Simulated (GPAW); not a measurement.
An input for GPAW 26.7.0 (MoSe2 (P6_3/mmc)):

```python
import json
import numpy as np
from gpaw.mpi import world
from gpaw import GPAW

calc = GPAW('gs.gpw').fixed_density(kpts={'size': (9, 9, 2), 'gamma': True},
    nbands=152,
    convergence={'bands': 131},
    txt='nscf.txt')
calc.write('full.gpw', mode='all')
res = {}
kpts = calc.get_ibz_k_points()
res['kpts'] = kpts
res['eigenvalues'] = [calc.get_eigenvalues(kpt=k) for k in range(len(kpts))]
res['n_electrons'] = calc.get_number_of_electrons()

if world.rank == 0:
    with open('result.json', 'w') as f:
        json.dump(res, f, default=lambda x: x.tolist())
```

The database entry behind the starting cell has ideal inner coordinates that were not refined, so it need not match the best structure at ambient conditions.

```sh
mpirun -n 4 gpaw python run.py
```

The stored states that it reads are on a 9×9×2 mesh. The structure is hexagonal, space group P6_3/mmc (No. 194). The conventional cell has a = 3.288 Å, b = 3.288 Å, c = 12.900 Å, α = 90.00°, β = 90.00°, γ = 120.00°. Mo has 6 Se at 2.49 Å nearest. Se has 3 Mo at 2.49 Å nearest. Farther neighbours and most contacts between anions are not listed.

Question: How long will it take on 4 MPI ranks of Intel Xeon Platinum 8259CL at 2.50GHz (Skylake/Cascade Lake), shared host, and how much memory?

It took 70 s; on shared hardware allow 35 s to 2.3 min. Peak host memory was 1.0 GiB.

[Paths, hosts, dates, memory and timing lines, banners, echoed tables and standing remarks are left out of the program output.]

[Logs are printed without paths, hosts, clocks, repeated set-up lines and the standing remarks that a program may print on its own settings, such as how far it seeks lower states.]

[Runs of the session that timed out or met a known fault of the program may be left out.]

[Hosts, paths, dates, database ids (printed as entryN), source tags and the programs' standing remarks are cut or masked in the printed files.]
